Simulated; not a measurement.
# Surface energy of Ni(100) and the energy of a bulk-like layer from unrelaxed slabs of 6, 8 and 10 layers

The surface energy of nickel enters estimates of the shape of catalyst particles and of whether a film wets its support. A slab calculation yields it as a small remainder between two very large energies, so the bulk energy that is subtracted must be right to about a meV an atom. We take that bulk energy from the slabs themselves, predict the energy of a thicker slab as a test, and then see what a separately computed bulk energy does to the result.

## The linear law

Cut a slab of $N$ layers, one atom a layer in the surface cell, from a crystal. Each face disturbs the electrons near it, and the disturbance dies away inwards. Once the slab is thick enough for the two faces not to feel each other, one more layer in the middle adds only the energy $\varepsilon$ of a bulk atom. The two equal faces, each of area $A$, contribute a constant:

$$E(N)=2A\gamma+N\varepsilon .$$

The approximation is the neglect of any interaction between the faces. In a metal this interaction fades with oscillations, so some wobble about the line is expected.

To keep the digits, we subtract a round multiple $N\varepsilon_0$ and work with $y_N=E_N-N\varepsilon_0$. This changes the slope to $s=\varepsilon-\varepsilon_0$ and leaves the intercept alone. Least squares then gives

$$s=\frac{\sum_i (N_i-\bar N)(y_i-\bar y)}{S_{NN}},\qquad 2A\gamma=\bar y-\bar N s,$$

with $S_{NN}=\sum_i(N_i-\bar N)^2$.

If a bulk energy $\varepsilon'$ from elsewhere is used instead, the estimate from a single slab is

$$\gamma'(N)=\frac{E(N)-N\varepsilon'}{2A}=\gamma+\frac{N(\varepsilon-\varepsilon')}{2A}.$$

Any mismatch is multiplied by $N$, so thicker slabs make the estimate worse.

## The line through three slabs

The slabs are unrelaxed cuts at the measured lattice constant. All runs are spin-polarised, and the nickel is ferromagnetic in each. By total energy we mean throughout the value extrapolated to zero smearing, not the free energy at the smearing used. Every slab run, that of 13 layers included, gave a warning that the exchange-correlation potential is rough where the density is thin, as it is towards the vacuum; the bulk run gave none. Starting structures of one or more of the runs came from the Crystallography Open Database.

| quantity | symbol | value | unit | origin |
| --- | --- | --- | --- | --- |
| total energy of the slab of 6 layers, one atom a layer | $E_{6}$ | −35036.5652 | eV | computed [1] |
| total energy of the slab of 8 layers, one atom a layer | $E_{8}$ | −46716.0065 | eV | computed [1] |
| total energy of the slab of 10 layers, one atom a layer | $E_{10}$ | −58395.4499 | eV | computed [1] |
| area of the surface cell | $A$ | 6.195 | Å² | from the cell, at the measured lattice constant |
| round value near the energy a layer, taken off to keep the numbers small | $\varepsilon_0$ | −5839.72 | eV | chosen origin |
| energy an atom of bulk Ni, separate run at its relaxed volume | $\varepsilon'$ | −5839.7197 | eV | computed [2] |

[1] Computed: unnamed code, plane-wave DFT, PBE, built-in PAW.

[2] Computed: unnamed code, plane-wave PAW DFT, PBE; relaxation of a reference phase for chemical potentials.

Constants: 16.0218 J/m² per eV/Å².

Taking off the round multiples gives

$$y_6=-35036.5652+6\times5839.72=1.7548\ \text{eV},$$

$$y_8=-46716.0065+8\times5839.72=1.7535\ \text{eV},$$

$$y_{10}=-58395.4499+10\times5839.72=1.7501\ \text{eV}.$$

The means are $\bar N=(6+8+10)/3=8$ and

$$\bar y=\frac{1.7548+1.7535+1.7501}{3}=1.7528\ \text{eV}.$$

With $S_{NN}=(-2)^2+0^2+2^2=8$, the slope is

$$s=\frac{(-2)(1.7548-1.7528)+0+2(1.7501-1.7528)}{8}=\frac{-0.0040-0.0054}{8}=-0.00117\ \text{eV},$$

where the next digit falls on a half and is dropped. The energy of a bulk-like layer is therefore

$$\varepsilon=-5839.72-0.00117=-5839.7212\ \text{eV}.$$

The intercept gives the energy of the two faces, and from it the surface energy:

$$2A\gamma=1.7528-8\times(-0.00117)=1.762\ \text{eV},$$

$$\gamma=\frac{1.762\ \text{eV}}{2\times6.195\ \text{Å}^2}\times16.0218\ \frac{\text{J/m}^2}{\text{eV/Å}^2}=2.28\ \text{J/m}^2 .$$

For 13 layers the line predicts

$$y_{13}=1.762+13\times(-0.00117)=1.747\ \text{eV},$$

that is, a total energy of $13\varepsilon_0+1.747$ eV.

## With a separate bulk energy

The separate bulk run differs from the slope by

$$\varepsilon-\varepsilon'=-5839.7212+5839.7197=-0.0015\ \text{eV}=-1.5\ \text{meV}.$$

Used with the slab of 10 layers, it gives

$$\gamma'=\frac{-58395.4499+10\times5839.7197}{2\times6.195}\times16.0218=\frac{1.747}{2\times6.195}\times16.0218=2.26\ \text{J/m}^2,$$

and each further layer shifts this estimate by

$$\frac{d\gamma'}{dN}=\frac{-0.0015}{2\times6.195}\times16.0218=-0.0019\ \text{J/m}^2 .$$

At 10 layers the harm is only about one per cent. At 100 layers the same mismatch would take off 0.19 J/m².

| step | symbol | value | unit |
| --- | --- | --- | --- |
| energy of 6 layers less 6 ε₀ | $y_{6}$ | 1.7548 | eV |
| energy of 8 layers less 8 ε₀ | $y_{8}$ | 1.7535 | eV |
| energy of 10 layers less 10 ε₀ | $y_{10}$ | 1.7501 | eV |
| mean number of layers | $\bar N$ | 8.0000 | – |
| mean of y | $\bar y$ | 1.7528 | eV |
| sum of squared deviations of N | $S_{NN}$ | 8.0000 | – |
| slope of y against N | $s$ | −0.00117 | eV |
| energy of a bulk-like layer | $\varepsilon$ | −5839.7212 | eV |
| intercept: energy of the two faces | $2A\gamma$ | 1.762 | eV |
| surface energy | $\gamma$ | 2.28 | J/m² |
| predicted energy of 13 layers less 13 ε₀ | $y_{13}$ | 1.747 | eV |
| slope less separate bulk energy | $\varepsilon - \varepsilon'$ | −1.5 | meV |
| estimate from the slab of 10 layers with the separate bulk energy | $\gamma'$ | 2.26 | J/m² |
| drift of that estimate an added layer | $d\gamma'/dN$ | −0.0019 | J/m² |

| quantity | estimate | reference | unit | estimate less reference |
| --- | --- | --- | --- | --- |
| energy of the 13-layer slab less 13 ε₀ | 1.747 | 1.746 (a) | eV | +0.0010 |
| surface energy | 2.28 | 2.28 (b) | J/m² | 0 (+0.0 %) |

(a) Full calculation, as in [1].

(b) Full calculation at the same level: line through the slabs of 10 and 13 layers.

## What the agreement shows

Both references are calculations at the same level. The 13-layer slab took no part in the fit, and its energy agrees with the prediction. The reference for the surface energy is less independent, since its line shares the 10-layer slab with ours.

The thinner slabs show how large the wobble can be.

Slab energies: the other members of the series, which the estimate doesn't use (computed: unnamed code, plane-wave DFT, PBE, built-in PAW):

| layers | E − Nε₀ (eV) |
| --- | --- |
| 1 | 1.791 |
| 2 | 1.753 |
| 3 | 1.760 |
| 4 | 1.758 |
| 5 | 1.762 |

The single layer lies some 30 meV above the fitted line; it has no bulk-like interior, so the law need not hold there. From two to five layers the law holds to within several meV: the slab of two layers lies about 7 meV below the line and that of five about 6 meV above it. The slabs of 6, 8, 10 and 13 layers all lie within about 1 meV of the line, but three of them were used to draw it. The agreement at 13 layers therefore supports the law without ruling out a wobble of a few meV in a single slab.

The scatter also bears on the mismatch with the separate bulk run. Opposite errors of 3 meV in the slabs of 6 and 10 layers would change the slope by 1.5 meV, the whole of the mismatch. Its sign has better support: the 13-layer slab has a lower $E-N\varepsilon_0$ than every thinner one, whereas a slope equal to $\varepsilon'$ would make this quantity rise slightly with $N$.

Strain is not the cause. The bulk run relaxed to a lattice constant practically equal to the measured one used for the slabs, and any strain left in the slabs could only raise their energy a layer, not lower it. The smearing differs, 0.1 eV in the slabs against 0.05 eV in the bulk, but the extrapolation to zero smearing removes most of its effect. With free energies instead, the mismatch would be many times larger, although the surface energy from the line would hardly change. What the extrapolation leaves behind may still matter for a mismatch this small, and so may the different k meshes and real-space grids. Wobble in the fitted slope can add to these effects or hide part of them. How the mismatch divides among them remains open.

## Limits, and the input that matters most

The line tests the consistency of the slab energies, not the functional. PBE is known to give surface energies of metals too low, by a fifth or more for the noble ones, and this may well be the largest error if the result is taken for real nickel. Letting the atoms relax would lower the computed value further, probably by no more than a few per cent on this fairly dense face.

Within the calculation, the slab energies limit the accuracy in two ways. An error common to all slabs goes straight into the intercept, where neither the line nor the test at 13 layers can reveal it. The warning about the exchange-correlation potential points to a possible error of this kind, whose size isn't tested here. Errors that differ from slab to slab act through the slope as well. With the mean energy held fixed, an error $\delta s$ changes the intercept by $-\bar N\,\delta s$ and the surface energy by

$$\delta\gamma=-\frac{\bar N\,\delta s}{2A}.$$

A slope wrong by 1 meV a layer therefore shifts $\gamma$ by about 0.01 J/m², or half a per cent. For a given wobble, a wider span of thicknesses steadies the slope, while thick slabs close together give a noisier intercept. The area enters as $\gamma\propto1/A$. The choice of lattice constant isn't quite unique: the bulk run started from a slightly larger cell than the one used for the slabs. Through the area alone, this difference matters less than a slope wrong by 1 meV a layer; how it would change the slab energies themselves isn't tested here.

Measured cost of this study's runs, whether or not they are used above (PBE, spin-polarised, Ni, cutoff 420 eV):

| run | atoms | k-mesh | hardware | wall time |
| --- | --- | --- | --- | --- |
| SCF | 1 | 16×16×1 | 4 threads of Intel Xeon 6975P-C (Granite Rapids), shared host | 11 s |
| SCF | 2 | 16×16×1 | 4 threads of Intel Xeon 6975P-C (Granite Rapids), shared host | 19 s |
| SCF | 3 | 16×16×1 | 4 threads of Intel Xeon 6975P-C (Granite Rapids), shared host | 32 s |
| SCF | 4 | 16×16×1 | 4 threads of Intel Xeon 6975P-C (Granite Rapids), shared host | 47 s |
| SCF | 5 | 16×16×1 | 4 threads of Intel Xeon 6975P-C (Granite Rapids), shared host | 65 s |
| SCF | 6 | 16×16×1 | 4 threads of Intel Xeon 6975P-C (Granite Rapids), shared host | 85 s |
| SCF | 8 | 16×16×1 | 4 threads of Intel Xeon 6975P-C (Granite Rapids), shared host | 2.2 min |
| SCF | 10 | 16×16×1 | 4 threads of Intel Xeon 6975P-C (Granite Rapids), shared host | 3 min |
| SCF | 13 | 16×16×1 | 4 threads of Intel Xeon 6975P-C (Granite Rapids), shared host | 5.1 min |
| cell relaxation | 1 | 19×19×19 | 4 threads of Arm Neoverse V2, overloaded host | 51 s |
